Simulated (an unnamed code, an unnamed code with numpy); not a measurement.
# Electron–phonon renormalisation of the gap of AlAs, part 4 of 5

Aim: by how much do lattice vibrations shift the gap of AlAs at 0 K and on heating?

unnamed code; DFT PBE, scalar-relativistic, plane waves, PAW.

So far. Step 12 (Thermal line, sign -1): The run ends at a pressure of 2.83 GPa.

## Step 14: Phonons, k-mesh 9×9×9, q mesh 3×3×3

This step: DFT PBE, scalar-relativistic, plane waves, PAW (unnamed code).

System of this step: AlAs. It takes space group F-43m (No. 216, cubic). The conventional cell has a = 5.661 Å, b = 5.661 Å, c = 5.661 Å, α = 90.00°, β = 90.00°, γ = 90.00°. Nearest to Al lie 4 As at 2.45 Å. As has 4 Al at 2.45 Å nearest. Farther neighbours are not listed.

input.yaml

```yaml
crystal:
  lattice:
    - [0.0, 2.8304, 2.8304]
    - [2.8304, 0.0, 2.8304]
    - [2.8304, 2.8304, 0.0]
  atoms:
    - { symbol: Al, position: [0.0, 0.0, 0.0] }
    - { symbol: As, position: [0.75, 0.75, 0.75] }
kpoints:
  mp_grid: { grid: [9, 9, 9] }
hamiltonian:
  xc: pbe
scf:
  occupations: { method: fixed }
output:
  eigenvalues: true
phonons:
  method: dfpt
  qmesh: [3, 3, 3]
  temperatures: { t_max: 1000, t_step: 50 }
  qpath:
    path:
      - [[0.0, 0.0, 0.0], [-0.5, -0.5, 0.0], [-0.375, -0.375, 0.25]]
      - [[-0.375, 0.0, 0.375], [0.0, 0.0, 0.0], [0.0, 0.0, 0.5], [-0.5, -0.25, 0.25], [-0.5, -0.5, 0.0]]
    npoints: 10
```

Command:

```console
dft run input.yaml --threads 8 --pin off --max-ram 16384MiB --backend cpu --events-out ev --progress --plain --runs-dir out
```

Numbers of over 12 decimals in the logs are rounded to 6 here.

What it wrote:

```text
[...]
Crystal: 2 atoms, lattice volume = 45.350 Å³
Basis set: ecut = 420 eV, 893 PW (Γ), exchange–correlation on 54×54×54 points (8 copies of the dense FFT grid, shifted against one another)
Bands: 13, of which v1, the nominal top of the filled ones, is band 9 counted from 1 (8 counted from 0)
Symmetry: 24 space group operations
k-points: 35 of 729 (time reversal used)
[...]
optical modes at Γ + LO–TO along q̂ = [0.0000, 1.0000, 0.0000]:
      ω (cm⁻¹)  modes    IR ((D/Å)²/amu)
        359.87      2            10.6130
        395.46      1             5.3065
  optical modes at Γ + LO–TO along q̂ = [0.0000, 0.0000, 1.0000]:
      ω (cm⁻¹)  modes    IR ((D/Å)²/amu)
        359.87      2            10.6130
        395.46      1             5.3065
--- Phonons (arbitrary-q DFPT): 4 irreducible q on the 3×3×3 mesh ---
[...]
interpolated dispersion: 63 rows × 6 modes
[...]
[key lines of the parts left out:]
SCF converged after 7 iterations
Free energy (F): -5394.602568 eV
Fermi energy:    6.366445 eV
```

Wall time 26 s (8 threads of Arm Neoverse V2, shared host); peak memory 0.93 GiB; 3.2 min of CPU time.

LO-TO term included. Phonon branches along the path, in cm⁻¹:

| point | branch 1 | branch 2 | branch 3 | branch 4 | branch 5 | branch 6 |
| --- | --- | --- | --- | --- | --- | --- |
| Γ | 0 | 0 | 0 | 360 | 360 | 396 |
| halfway | 79 | 79 | 149 | 346 | 346 | 394 |
| X | 92 | 92 | 218 | 325 | 325 | 383 |
| halfway | 93 | 105 | 214 | 326 | 327 | 377 |
| U | 94 | 128 | 203 | 329 | 333 | 366 |
| jump to K | 94 | 128 | 203 | 329 | 333 | 366 |
| halfway | 64 | 98 | 155 | 352 | 353 | 375 |
| Γ | 0 | 0 | 0 | 360 | 360 | 396 |
| halfway | 56 | 56 | 147 | 354 | 354 | 385 |
| L | 72 | 72 | 212 | 346 | 346 | 363 |
| halfway | 89 | 118 | 201 | 336 | 349 | 353 |
| W | 114 | 120 | 199 | 327 | 346 | 351 |
| halfway | 104 | 106 | 210 | 326 | 331 | 372 |
| X | 92 | 92 | 218 | 325 | 325 | 383 |

The phonon branches as a text plot (rows in cm⁻¹):

```
    388 |**************          *************                 **
    371 |              ****    **             ****           **
    355 |******            ********************** ***********
    338 |      ***       ******                  ******* *****
    322 |         *********                             *********
    305 |
    289 |
    272 |
    256 |
    239 |
    223 |           ***                                        **
    206 |         **   ****                    ********* ******
    190 |        *         ****               *         *
    173 |       *              *             *
    157 |      *                *
    140 |                  **    *          *
    124 |    **          **  **            *          ******
    107 |              **      *  **                 *  *******
     91 |   *   *************** *         *        *****       **
     74 |    ***               * *  *         *******
     58 |  **                   ****     *  **
     41 |  *                      ****    **
     25 | *                         **  **
      8 |*                           ****
         Γ           X  U|K            Γ         L        W     X
```

On this path the spectrum ends at 396 cm⁻¹ (between Γ and X). No branch goes imaginary on this path.

## Step 15: The crystal at rest, 54 atoms

System of this step: AlAs. The cell holds 54 atoms: 27 Al and 27 As. Its edges and angles: a = 12.008 Å, b = 12.008 Å, c = 12.008 Å, α = 60.0°, β = 60.0°, γ = 60.0°. It derives from AlAs, repeated 3×3×3.

input.yaml

```yaml
crystal:
  lattice:
    - [0.0, 8.4912, 8.4912]
    - [8.4912, 0.0, 8.4912]
    - [8.4912, 8.4912, 0.0]
  atoms:
    - { symbol: Al, position: [0.0, 0.0, 0.0] }
    - { symbol: Al, position: [0.3333333333, 0.0, 0.0] }
    - { symbol: Al, position: [0.6666666667, 0.0, 0.0] }
    - { symbol: Al, position: [0.0, 0.3333333333, 0.0] }
    - { symbol: Al, position: [0.3333333333, 0.3333333333, 0.0] }
    - { symbol: Al, position: [0.6666666667, 0.3333333333, 0.0] }
    - { symbol: Al, position: [0.0, 0.6666666667, 0.0] }
    - { symbol: Al, position: [0.3333333333, 0.6666666667, 0.0] }
    - { symbol: Al, position: [0.6666666667, 0.6666666667, 0.0] }
    - { symbol: Al, position: [0.0, 0.0, 0.3333333333] }
    - { symbol: Al, position: [0.3333333333, 0.0, 0.3333333333] }
    - { symbol: Al, position: [0.6666666667, 0.0, 0.3333333333] }
    - { symbol: Al, position: [0.0, 0.3333333333, 0.3333333333] }
    - { symbol: Al, position: [0.3333333333, 0.3333333333, 0.3333333333] }
    - { symbol: Al, position: [0.6666666667, 0.3333333333, 0.3333333333] }
    - { symbol: Al, position: [0.0, 0.6666666667, 0.3333333333] }
    - { symbol: Al, position: [0.3333333333, 0.6666666667, 0.3333333333] }
    - { symbol: Al, position: [0.6666666667, 0.6666666667, 0.3333333333] }
    - { symbol: Al, position: [0.0, 0.0, 0.6666666667] }
    - { symbol: Al, position: [0.3333333333, 0.0, 0.6666666667] }
    - { symbol: Al, position: [0.6666666667, 0.0, 0.6666666667] }
    - { symbol: Al, position: [0.0, 0.3333333333, 0.6666666667] }
    - { symbol: Al, position: [0.3333333333, 0.3333333333, 0.6666666667] }
    - { symbol: Al, position: [0.6666666667, 0.3333333333, 0.6666666667] }
    - { symbol: Al, position: [0.0, 0.6666666667, 0.6666666667] }
    - { symbol: Al, position: [0.3333333333, 0.6666666667, 0.6666666667] }
    - { symbol: Al, position: [0.6666666667, 0.6666666667, 0.6666666667] }
    - { symbol: As, position: [0.25, 0.25, 0.25] }
    - { symbol: As, position: [0.5833333333, 0.25, 0.25] }
    - { symbol: As, position: [0.9166666667, 0.25, 0.25] }
    - { symbol: As, position: [0.25, 0.5833333333, 0.25] }
    - { symbol: As, position: [0.5833333333, 0.5833333333, 0.25] }
    - { symbol: As, position: [0.9166666667, 0.5833333333, 0.25] }
    - { symbol: As, position: [0.25, 0.9166666667, 0.25] }
    - { symbol: As, position: [0.5833333333, 0.9166666667, 0.25] }
    - { symbol: As, position: [0.9166666667, 0.9166666667, 0.25] }
    - { symbol: As, position: [0.25, 0.25, 0.5833333333] }
    - { symbol: As, position: [0.5833333333, 0.25, 0.5833333333] }
    - { symbol: As, position: [0.9166666667, 0.25, 0.5833333333] }
    - { symbol: As, position: [0.25, 0.5833333333, 0.5833333333] }
    - { symbol: As, position: [0.5833333333, 0.5833333333, 0.5833333333] }
    - { symbol: As, position: [0.9166666667, 0.5833333333, 0.5833333333] }
    - { symbol: As, position: [0.25, 0.9166666667, 0.5833333333] }
    - { symbol: As, position: [0.5833333333, 0.9166666667, 0.5833333333] }
    - { symbol: As, position: [0.9166666667, 0.9166666667, 0.5833333333] }
    - { symbol: As, position: [0.25, 0.25, 0.9166666667] }
    - { symbol: As, position: [0.5833333333, 0.25, 0.9166666667] }
    - { symbol: As, position: [0.9166666667, 0.25, 0.9166666667] }
    - { symbol: As, position: [0.25, 0.5833333333, 0.9166666667] }
    - { symbol: As, position: [0.5833333333, 0.5833333333, 0.9166666667] }
    - { symbol: As, position: [0.9166666667, 0.5833333333, 0.9166666667] }
    - { symbol: As, position: [0.25, 0.9166666667, 0.9166666667] }
    - { symbol: As, position: [0.5833333333, 0.9166666667, 0.9166666667] }
    - { symbol: As, position: [0.9166666667, 0.9166666667, 0.9166666667] }
kpoints:
  mp_grid: { grid: [2, 2, 2] }
hamiltonian:
  xc: pbe
scf:
  occupations: { method: gaussian, width: 0.01 }
  n_extra_bands: 13
output:
  stress: true
  eigenvalues: true
  eigenstates:
    kpoints: [[0.0, 0.0, 0.0], [0.0, 0.5, 0.5], [0.5, 0.0, 0.5], [0.5, 0.5, 0.0]]
```

What it wrote:

```text
[...]
Crystal: 54 atoms, lattice volume = 1224.439 Å³
Basis set: ecut = 420 eV, 23973 PW (Γ)
Bands: 256, of which v1, the nominal top of the filled ones, is band 243 counted from 1 (242 counted from 0)
Symmetry: 648 space group operations
[...]
k-points: 3 of 8
[...]
0.000000       2.604238      -0.000000
       -0.000000      -0.000000       2.604238
  P = ⅓ Tr σ = 2.6042 GPa (26.042 kbar)
--- Band table (eV) ---
  k-point 0: bands = [... 239 lower, 5.7115, 6.3722, 6.3722, 6.3722, 8.3726, 8.3726, 8.3726, 8.3726, ... 9 higher]
  k-point 1: bands = [... 239 lower, 6.1104, 6.1104, 6.1104, 6.1104, 8.4705, 8.4705, 8.4705, 8.4705, ... 9 higher]
  k-point 2: bands = [... 239 lower, 6.0333, 6.0333, 6.0333, 6.0333, 7.8138, 8.6734, 9.3446, 9.3446, ... 9 higher]
[key lines of the parts left out:]
SCF converged after 7 iterations
Free energy (F): -145653.963365 eV
Fermi energy:    7.092998 eV
```

Run time: 44 s. Hardware: 8 threads; peak memory 7.2 GiB; 5.6 min of CPU time.

From the run's Fermi level; bands 1 to 243 are filled. Levels at the listed points:

| k1 | k2 | k3 | band 241 (eV) | band 242 (eV) | band 243 (eV) | band 244 (eV) | band 245 (eV) | band 246 (eV) |
| --- | --- | --- | --- | --- | --- | --- | --- | --- |
| 0 | 0 | 0 | -0.7208 | -0.7208 | -0.7208 | 1.28 | 1.28 | 1.28 |
| 0 | 0.5 | 0.5 | -1.06 | -1.06 | -1.06 | 0.7208 | 1.58 | 2.252 |
| 0.5 | 0 | 0.5 | -1.06 | -1.06 | -1.06 | 0.7208 | 1.58 | 2.252 |
| 0.5 | 0.5 | 0 | -1.06 | -1.06 | -1.06 | 0.7208 | 1.58 | 2.252 |

The run ends at a pressure of 2.60 GPa.

## Step 16: The gap's renormalisation, supercell 3×3×3, supercell k mesh 2×2×2

This step: DFT PBE, scalar-relativistic, plane waves, PAW (unnamed code with numpy post-processing).

Numbers from this step:

| Item | Value |
| --- | --- |
| atoms | 54 |
| zero point renormalisation | -49 meV |
| Fröhlich term left out | -19.6 meV at 0 K: isotropic Froehlich term of the waves longer than the supercell, not in the shifts above |

Fixed cell; edges from the mean electrostatic potential; means over the degenerate sets; no Froehlich term for waves longer than the supercell. Renormalisation, by row:

```csv
T (K),pairs of lines,gap shift (meV),standard error (meV),valence edge (meV),conduction edge (meV),potential energy (meV/atom),harmonic value (meV/atom),pressure change (GPa)
0,4,-49,1.6,27.4,-21.6,21.97,21.92,0.21
300,4,-101.2,4.4,51.7,-49.4,42.9,43.09,0.16
600,4,-185.5,8.1,93,-92.5,77.88,78.71,0.23
```

## Step 17: Another volume, V/V0 0.985

A slightly different volume, for the modes' and the gap's change with it.

This step: DFT PBE, scalar-relativistic, plane waves, PAW (unnamed code).

System of this step: AlAs. It takes space group F-43m (No. 216, cubic). The conventional cell has a = 5.632 Å, b = 5.632 Å, c = 5.632 Å, α = 90.00°, β = 90.00°, γ = 90.00°. Nearest to Al lie 4 As at 2.44 Å. Nearest to As lie 4 Al at 2.44 Å. Farther neighbours are not listed.

input.yaml

```yaml
crystal:
  lattice:
    - [0.0, 2.8161766444, 2.8161766444]
    - [2.8161766444, 0.0, 2.8161766444]
    - [2.8161766444, 2.8161766444, 0.0]
  atoms:
    - { symbol: Al, position: [0.0, 0.0, 0.0] }
    - { symbol: As, position: [0.75, 0.75, 0.75] }
kpoints:
  mp_grid: { grid: [9, 9, 9] }
hamiltonian:
  xc: pbe
scf:
  occupations: { method: fixed }
output:
  forces: true
  stress: true
  eigenvalues: true
```

What it wrote:

```text
[...]
Crystal: 2 atoms, lattice volume = 44.669 Å³
Basis set: ecut = 420 eV, 893 PW (Γ), exchange–correlation on 54×54×54 points (8 copies of the dense FFT grid, shifted against one another)
Bands: 13, of which v1, the nominal top of the filled ones, is band 9 counted from 1 (8 counted from 0)
Symmetry: 24 space group operations
[...]
k-points: 35 of 729 (time reversal used)
[...]
SCF iter   1: F=—  HF=-5394.589821 eV  |F-HF|=—  |Δ(HF+E_count)|=         —  Δρ=1.62e-3  dr2=2.13e-3  ethr=1.77e-3  ⟨swp⟩=4.8  Hψ=2352  notcnv=0  defer=62
[...]
SCF iter   6: F=-5394.589034 eV  HF=-5394.589034 eV  |F-HF|=7.06e-10  |Δ(HF+E_count)|=   2.12e-8  Δρ=1.27e-6  dr2=4.35e-10  ethr=7.33e-11  ⟨swp⟩=4.7  Hψ=2328  notcnv=0
SCF 1 converged in 6 iterations: F = -5394.589034 eV  dr2 = 4.35e-10
[...]
SCF converged after 6 iterations
Free energy (F): -5394.589034 eV
[...]
Internal energy: -5394.589034 eV  (E = F + TS)
E sigma→0 (E₀):  -5394.589034 eV
Fermi energy:    6.533180 eV
[...]
--- Stress (GPa, compression-positive) ---
        3.804457      -0.000000      -0.000000
       -0.000000       3.804457       0.000000
       -0.000000       0.000000       3.804457
  P = ⅓ Tr σ = 3.8045 GPa (38.045 kbar)
--- Band table (eV; the first three rows and the last of 35) ---
  k-point 0: bands = [... 5 lower, -5.4158, 6.5332, 6.5332, 6.5332, 8.7076, 10.8636, 10.8636, 10.8636]
  k-point 1: bands = [... 5 lower, -5.2924, 5.3302, 6.4016, 6.4016, 9.3822, 11.0973, 11.0973, 11.1631]
  k-point 2: bands = [... 5 lower, -4.9428, 3.5486, 6.1216, 6.1216, 9.3104, 11.4549, 11.4549, 12.6485]
  k-point 34: bands = [... 5 lower, -3.4240, 1.4303, 3.2599, 3.9344, 10.6576, 11.8242, 12.0421, 13.7928]
```

Elapsed: 0.39 s, on 8 threads; peak memory 0.33 GiB; 1.9 s of CPU time.

This step gave:

- free energy: -5394.5890 eV
- pressure: 3.804 GPa
- energy per atom: -2697.2945 eV
- volume per atom: 22.33 Å³/atom
- gap on the ground-state mesh: 1.488 eV
- direct gap on the ground-state mesh: 2.174 eV

The run ends at a pressure of 3.80 GPa.

## Step 18: Band edges at this volume, V/V0 0.985

input.yaml, the sections that differ from step 17:

```yaml
scf:
  occupations: { method: gaussian, width: 0.01 }
  n_extra_bands: 8
output:
  eigenvalues: true
  eigenstates: { kpoints: [[0.0, 0.0, 0.0], [0.0, 0.5, 0.5]] }
checkpoint:
  read: start.run
  write: ck
  compress: false
  write_wavefunctions: false
  write_every: 100000
# crystal, kpoints, hamiltonian: as in step 17
```

What it wrote:

```text
[...]
Crystal: 2 atoms, lattice volume = 44.669 Å³
Basis set: ecut = 420 eV, 893 PW (Γ)
Bands: 17, of which v1, the nominal top of the filled ones, is band 9 counted from 1 (8 counted from 0)
Symmetry: 24 space group operations
[...]
k-points: 35 of 729 (time reversal used)
[...]
SCF iter   2: F=-5394.589081 eV  HF=-5394.589081 eV  |F-HF|=2.70e-10  |Δ(HF+E_count)|=   1.64e-8  Δρ=1.35e-6  dr2=4.38e-10  ethr=4.56e-12  ⟨swp⟩=3.9  Hψ=1787  notcnv=0
SCF 1 converged in 2 iterations: F = -5394.589081 eV  dr2 = 4.38e-10
[...]
SCF converged after 2 iterations
Free energy (F): -5394.589081 eV
[...]
Internal energy: -5394.589081 eV  (E = F + TS)
E sigma→0 (E₀):  -5394.589081 eV
Fermi energy:    7.277227 eV
[...]
--- Band table (eV; the first three rows and the last of 35) ---
  k-point 0: bands = [... 5 lower, -5.4158, 6.5332, 6.5332, 6.5332, 8.7077, 10.8636, 10.8636, 10.8636, ... 4 higher]
  k-point 1: bands = [... 5 lower, -5.2924, 5.3301, 6.4016, 6.4016, 9.3822, 11.0973, 11.0973, 11.1631, ... 4 higher]
  k-point 2: bands = [... 5 lower, -4.9428, 3.5486, 6.1216, 6.1216, 9.3104, 11.4549, 11.4549, 12.6485, ... 4 higher]
  k-point 34: bands = [... 5 lower, -3.4240, 1.4303, 3.2599, 3.9344, 10.6576, 11.8242, 12.0421, 13.7928, ... 4 higher]
```

Run time: 0.45 s. Hardware: 8 threads; peak memory 0.34 GiB.

This step gave:

| Item | Value |
| --- | --- |
| free energy | -5394.5891 eV |
| direct gap on the ground-state mesh | 2.175 eV |

From the run's Fermi level; bands 1 to 9 are filled. Levels at the listed points:

```csv
k1,k2,k3,band 7 (eV),band 8 (eV),band 9 (eV),band 10 (eV),band 11 (eV),band 12 (eV)
0,0,0,-0.7441,-0.7441,-0.7441,1.43,3.586,3.586
0,0.5,0.5,-6.215,-2.943,-2.943,0.6748,1.561,9.701
```

## Step 19: Phonons, k-mesh 9×9×9, q mesh 3×3×3 (run 2)

input.yaml, the sections that differ from step 18:

```yaml
scf:
  occupations: { method: fixed }
output:
  eigenvalues: true
phonons:
  method: dfpt
  qmesh: [3, 3, 3]
  temperatures: { t_max: 1000, t_step: 50 }
  qpath:
    path:
      - [[0.0, 0.0, 0.0], [-0.5, -0.5, 0.0], [-0.375, -0.375, 0.25]]
      - [[-0.375, 0.0, 0.375], [0.0, 0.0, 0.0], [0.0, 0.0, 0.5], [-0.5, -0.25, 0.25], [-0.5, -0.5, 0.0]]
    npoints: 10
# crystal, kpoints, hamiltonian: as in step 18
# checkpoint: removed
```

What it wrote:

```text
[...]
Crystal: 2 atoms, lattice volume = 44.669 Å³
Basis set: ecut = 420 eV, 893 PW (Γ), exchange–correlation on 54×54×54 points (8 copies of the dense FFT grid, shifted against one another)
Bands: 13, of which v1, the nominal top of the filled ones, is band 9 counted from 1 (8 counted from 0)
Symmetry: 24 space group operations
k-points: 35 of 729 (time reversal used)
[...]
optical modes at Γ + LO–TO along q̂ = [0.0000, 1.0000, 0.0000]:
      ω (cm⁻¹)  modes    IR ((D/Å)²/amu)
        366.13      2            10.5067
        401.62      1             5.2534
  optical modes at Γ + LO–TO along q̂ = [0.0000, 0.0000, 1.0000]:
      ω (cm⁻¹)  modes    IR ((D/Å)²/amu)
        366.13      2            10.5067
        401.62      1             5.2534
--- Phonons (arbitrary-q DFPT): 4 irreducible q on the 3×3×3 mesh ---
[...]
interpolated dispersion: 63 rows × 6 modes
[...]
[key lines of the parts left out:]
SCF converged after 8 iterations
Free energy (F): -5394.589034 eV
Fermi energy:    6.533177 eV
```

It took 26 s on 8 threads; peak memory 0.94 GiB.

[end of part 4 of 5]

[Launcher and loader lines and one remark on files are left out of these logs.]

[Logs are printed without paths, hosts, clocks, repeated set-up lines and the standing remarks that a program may print on its own settings, such as how far it seeks lower states.]

[Hosts, paths, dates, database ids (printed as entryN), source tags and the programs' standing remarks are cut or masked in the printed files.]
